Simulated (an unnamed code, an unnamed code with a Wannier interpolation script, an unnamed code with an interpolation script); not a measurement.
Related calculations, starting from TiO2 (Anatase).

```xyz
6
Lattice="-1.8921 1.8921 4.7573 1.8921 -1.8921 4.7573 1.8921 1.8921 -4.7573" Properties=species:S:1:pos:R:3 pbc="T T T"
Ti    0.0000    0.0000    0.0000
Ti    0.0000    1.8921    2.3787
O     0.0000    0.0000    1.9720
O     0.0000    1.8921    4.3506
O     0.0000    1.8921    0.4067
O     0.0000    0.0000    7.5426
```

Geometry: measured cell, hydrostatic strain, ions relaxed with LDA. The runs that relaxed it are not among those shown. PAW set soft_2, made with PBE.

Wannier-interpolated G0W0 bands on LDA under hydrostatic strain (6×6×6 mesh, 313 empty bands, screening to 160 eV); levels count from the valence top. The strain is equal on all axes where it is called hydrostatic, and the count of bands follows a fixed energy. Program: unnamed code.

```
 run  strain (%)  LDA gap (eV)  G0W0 gap (eV)
-2 %          -2         2.081          3.773
+0 %           0         2.041          3.665
+1 %           1         2.020          3.609
+2 %           2         1.999          3.552
```

Question: Fit the last column against the strain by a straight line and predict the withheld run, -1 % (strain = -1). How good is the prediction?

Least squares: the means are x = 0.25 and y = 3.650 eV; Σ(x − x̄)(y − ȳ) = -0.4828 and Σ(x − x̄)² = 8.75, so the slope is -0.05517.

G0W0: 3.664 −0.0552 x eV, with an r.m.s. residual of 0.001 eV. It predicts 3.719 eV; the run gave 3.719 eV, a miss of +0.000 eV, 0 % of the range of the series. The prediction is good.

The slopes are −20 (LDA) and −55 (G0W0) meV per % of length; a third of that, times 100, is the volume deformation potential of the gap, -1.8 eV in G0W0.

Limits: not at the basis limit.

Measured cost of this study's runs, whether or not they are used above (unnamed code, LDA, TiO2, 6 atoms, k-mesh 6×6×6, cutoff 420 eV), all on 1 × NVIDIA GB200 (shared by up to 2 runs) with 16 threads of Arm Neoverse V2, shared host:

| run | empty bands | screening cutoff | frequencies | runs | wall time |
| --- | --- | --- | --- | --- | --- |
| SCF and bands | – | – | – | 5 | 1.4 to 1.6 s each |
| SCF and Wannier overlaps | – | – | – | 5 | 15 s each |
| G0W0 | 313 | 160 eV | contour deformation | 1 | 40 s |
| G0W0 | 322 | 160 eV | contour deformation | 1 | 39 s |
| G0W0 | 303 | 160 eV | contour deformation | 1 | 36 s |
| G0W0 | 332 | 160 eV | contour deformation | 1 | 42 s |
| G0W0 | 294 | 160 eV | contour deformation | 1 | 40 s |

[Paths, hosts, dates, memory and timing lines, banners, echoed tables and standing remarks are left out of the program output.]

[Logs are printed without paths, hosts, clocks, repeated set-up lines and the standing remarks that a program may print on its own settings, such as how far it seeks lower states.]

[Runs of the session that timed out or met a known fault of the program may be left out.]

[Hosts, paths, dates, database ids (printed as entryN), source tags and the programs' standing remarks are cut or masked in the printed files.]
